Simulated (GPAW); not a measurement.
Two runs on BaZnPF (P4/nmm).

```xyz
8
Lattice="4.1563 0.0000 0.0000 0.0000 4.1563 0.0000 0.0000 0.0000 9.4574" Properties=species:S:1:pos:R:3 pbc="T T T"
Ba    2.0782    0.0000    3.1377
Ba    0.0000    2.0782    6.3197
Zn    2.0782    2.0782    0.0000
Zn    0.0000    0.0000    0.0000
P     0.0000    2.0782    1.4101
P     2.0782    0.0000    8.0473
F     2.0782    2.0782    4.7287
F     0.0000    0.0000    4.7287
```

The cell and positions come from the Crystallography Open Database and are kept as given unless a step says otherwise. Spin-orbit coupling is left out unless a run names it.

The first (GPAW, G0W0 on PBE, PAW, 4×4×1 mesh, 123 bands, screening to 48 eV, Godby-Needs plasmon pole) moved the gap on the mesh from 0.46 eV to 1.45 eV.

**Question.** What gap does the second give (GPAW, one-shot PBE0 on PBE, PAW, 4×4×1 mesh, static)?

1.89 eV, that is +0.45 eV from the first. A hybrid holds a fixed share of exchange, and no screening is computed.

The 4×4×1 mesh is coarse for this cell, which bears on the long-range parts of exchange and screening.

Wall times in the study that this comes from, which may hold more runs than are used here (GPAW, BaZnPF, 8 atoms, cutoff 600 eV), all on 4 MPI ranks of Arm Neoverse V1, shared host:

| run | level | k-mesh | bands | screening cutoff | frequencies | wall time |
| --- | --- | --- | --- | --- | --- | --- |
| SCF | PBE | 6×6×4 | – | – | – | 4.3 min |
| states at fixed density | PBE | 4×4×1 | 275 | – | – | 2.5 min |
| G0W0 | PBE | 4×4×1 | 123 | 48 eV | plasmon pole | 43 s |
| hybrid levels | PBE0 on PBE | 4×4×1 | – | – | – | 4.5 s |

Each time is that of one step. Some steps read the files of earlier runs, which need not all be listed here.

[Paths, hosts, dates, memory and timing lines, banners, echoed tables and standing remarks are left out of the program output.]

[Logs are printed without paths, hosts, clocks, repeated set-up lines and the standing remarks that a program may print on its own settings, such as how far it seeks lower states.]

[Runs of the session that timed out or met a known fault of the program may be left out.]

[Hosts, paths, dates, database ids (printed as entryN), source tags and the programs' standing remarks are cut or masked in the printed files.]
